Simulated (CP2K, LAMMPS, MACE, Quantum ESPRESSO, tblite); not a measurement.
**Bulk modulus of glassy 58SiO2-21B2O3-11Na2O-11K2O (mol %) (65 atoms) across programs**

Aim: pressure against volume for glassy 58SiO2-21B2O3-11Na2O-11K2O (mol %) (65 atoms), with plane waves as the reference.

Results are calculated, not measured.

## Step 1: Set-up

The cell holds 65 atoms (11 Si, 8 B, 4 Na, 4 K and 38 O), with edges of 9.64, 9.64 and 9.64 Å. Recipe: 65 atoms (11 Si, 8 B, 4 Na, 4 K, 38 O) placed at random at 2.27 g/cm³, melted at 3000 K for 20 ps at fixed volume with the Buckingham and Coulomb pair potential of Guillot and Sator (Geochim. Cosmochim. Acta 71, 1249 (2007)) with the boron terms of Wang et al. (J. Non-Cryst. Solids 498, 294 (2018)). Quenched from 3000 K to 300 K at 20 K/ps and fixed volume, held 10 ps at zero pressure. Then the atoms were relaxed with MACE MP-0b3 medium in the fixed cell.

## Step 2: The reference input

Quantum ESPRESSO 7.5: Kohn-Sham DFT, PBE, SSSP efficiency 1.3.0 pseudopotentials, plane waves. Its input, pw.in, for the unchanged cell:

```
&control
  calculation = 'scf'
  pseudo_dir = './pseudo'
  outdir = './tmp'
  disk_io = 'none'
  tprnfor = .true.
  tstress = .true.
/
&system
  ibrav = 0
  nat = 65
  ntyp = 5
  ecutwfc = 60
  ecutrho = 480
  nosym = .true.
  occupations = 'smearing'
  smearing = 'fd'
  degauss = 0.003675
/
&electrons
  conv_thr = 3.3e-07
  electron_maxstep = 100
  mixing_beta = 0.4
  mixing_mode = 'plain'
  diagonalization = 'david'
/
ATOMIC_SPECIES
Si 28.085 Si.upf
B 10.810 B.upf
Na 22.990 Na.upf
K 39.098 K.upf
O 15.999 O.upf
CELL_PARAMETERS angstrom
9.64042 0.00000 0.00000
0.00000 9.64042 0.00000
0.00000 0.00000 9.64042
ATOMIC_POSITIONS crystal
Si 0.49099 0.23822 0.37499
Si 0.89677 0.93733 0.52968
Si 0.41360 0.92681 0.41803
Si 0.44882 0.50730 0.53128
[... 59 atom lines left out ...]
O 0.17595 0.80324 0.04228
O 0.17622 0.23612 0.77038
K_POINTS gamma
```

```console
$ OMP_NUM_THREADS=1 mpirun -np 2 pw.x -in pw.in > output.txt
```

Run time: 3.1 min. Hardware: 2 MPI ranks of Intel Xeon Platinum 8375C at 2.90GHz (Ice Lake), shared host; peak memory 2.4 GiB.

It converged with an r.m.s. force component of 0.086 eV/Å and a pressure of 0.17 GPa.

## Step 3: Programs and settings

Every level solves the same cells as single points. CPU time is summed over a level's finished runs, on a host shared with the other runs, so it is rough; the force column is the median over cells of the r.m.s. difference of force components from the reference.

```
                level                        basis or training data  k-points  runs finished  CPU time  peak memory (GiB)  force difference (meV/Å)
              QE, PBE       plane waves, SSSP efficiency, 60/480 Ry         Γ         3 of 3    19 min                2.5                 reference
CP2K double zeta, PBE   DZVP-MOLOPT-SR, GTH-PBE potentials, 1200 Ry         Γ         3 of 3         -                  -                       139
CP2K double zeta, LDA  DZVP-MOLOPT-SR, GTH-PADE potentials, 1200 Ry         Γ         3 of 3         -                  -                       187
      tblite GFN1-xTB    tight binding with its own dispersion term         Γ         3 of 3         -                  -                       336
   MACE MP-0b3 medium            trained on PBE(+U) plane-wave data         -         3 of 3         -                  -                        85
    MACE MPA-0 medium            trained on PBE(+U) plane-wave data         -         3 of 3         -                  -                        74
```

The reference's own r.m.s. force component runs from 84 to 86 meV/Å over these cells. MACE MP-0b3 medium relaxed the atoms, so in the cells that it relaxed its own forces are small, and its entry isn't an independent test there.

## Step 4: Pressure against volume

The cell is scaled evenly, and at each volume MACE MP-0b3 medium relaxes the atoms again before the single points. The unchanged volume is 13.784 Å³ an atom. Pressures in GPa:

```csv
level,-3 %,0,+3 %
"QE, PBE",1.51,0.17,-1.05
"CP2K double zeta, PBE",2.03,0.71,-0.51
"CP2K double zeta, LDA",-4.54,-5.55,-6.48
tblite GFN1-xTB,0.32,-0.77,-1.80
MACE MP-0b3 medium,1.60,0.32,-0.88
MACE MPA-0 medium,1.93,0.52,-0.78
```

Energy less that of the unchanged cell at the same level, in meV an atom:

```csv
level,-3 %,+3 %
"QE, PBE",2.46,0.45
"CP2K double zeta, PBE",1.65,1.38
"CP2K double zeta, LDA",-6.65,9.20
tblite GFN1-xTB,-2.85,3.77
MACE MP-0b3 medium,2.31,0.73
MACE MPA-0 medium,3.23,0.06
```

## Step 5: Moduli

From the three volumes nearest the unchanged one: B from the slope of pressure against ln V and from the curvature of the energy, the pressure that the slope of the energy implies, and the volume change at which the printed pressure crosses zero (a dash if it doesn't within the range).

```csv
level,B from pressures (GPa),B from energies (GPa),printed pressure (GPa),pressure from energies (GPa),zero pressure at (%)
"QE, PBE",42.6,37.6,0.17,0.39,+0.4
"CP2K double zeta, PBE",42.5,39.1,0.71,0.05,+1.7
"CP2K double zeta, LDA",32.3,32.9,-5.55,-3.07,-
tblite GFN1-xTB,35.5,11.8,-0.77,-1.28,-2.1
MACE MP-0b3 medium,41.4,39.3,0.32,0.31,+0.8
MACE MPA-0 medium,45.2,42.5,0.52,0.61,+1.2
```

As a check by hand on the reference: from -3 to +3 % the pressure falls by 2.56 GPa while ln V grows by 0.0600, a ratio of 42.6 GPa.

Gap between the highest filled and the lowest empty level on the runs' k-points, in eV:

```csv
level,-3 %,0,+3 %
"QE, PBE",3.22,3.13,3.11
"CP2K double zeta, PBE",3.19,3.10,3.08
"CP2K double zeta, LDA",3.01,2.93,2.92
```

## Step 6: What came out

The plane-wave reference (PBE) gives a bulk modulus of 42.6 GPa from its pressures, at a volume where its pressure is 0.17 GPa; that pressure crosses zero at +0.4 %. Other programs at PBE: CP2K double zeta, PBE 42.5 GPa (+0 %); its pressure lies +0.53 GPa from the reference's. Other functionals: CP2K double zeta, LDA 32.3 GPa (-24 %); its pressure lies -5.72 GPa from the reference's.

Learned potentials: MACE MP-0b3 medium 41.4 GPa (-3 %) and MACE MPA-0 medium 45.2 GPa (+6 %); their pressures lie +0.14 to +0.35 GPa from the reference's. Tight binding: tblite GFN1-xTB 35.5 GPa (-17 %); its pressure lies -0.94 GPa from the reference's. The moduli are read at one volume but at unlike pressures, and a cell under tension is as a rule softer than one under compression. Moduli from the energies run from 12 to 42 GPa and part from those from pressures by as much as -67 % (tblite GFN1-xTB); they rest on small differences of energy, and for levels other than MACE MP-0b3 medium they hold the work of leftover forces. Printed pressure and the slope of the energy part noticeably for CP2K double zeta, LDA; the atoms move along a path that isn't these levels' own, so their forces do work along it, and an error in the stress can't be told from that. The reference's gap falls as the cell grows, from 3.22 eV at -3 % to 3.11 eV at +3 %.

**Limits.** The atoms follow MACE MP-0b3 medium, not each level's own minimum, so these moduli only approach relaxed ones and hang on that choice. Three points at finite strain give rough moduli, at the given volume rather than at zero pressure. Pressures at a fixed plane-wave cutoff or in a small atom-centred basis hold some basis error. The quench rate of 20 K/ps is many orders above laboratory rates, so the cell is likely richer in defects and strain than a real sample. The reference samples only Γ, in a cell whose shortest periodic width is 10 Å. The reference isn't exact: its cutoffs and mesh weren't converged further here. Where levels are smeared, the DFT runs use Fermi–Dirac occupations at 580 K (0.05 eV), and energies are free energies.

[Logs are printed without paths, hosts, clocks, repeated set-up lines and the standing remarks that a program may print on its own settings, such as how far it seeks lower states.]

[Hosts, paths, dates, database ids (printed as entryN), source tags and the programs' standing remarks are cut or masked in the printed files.]
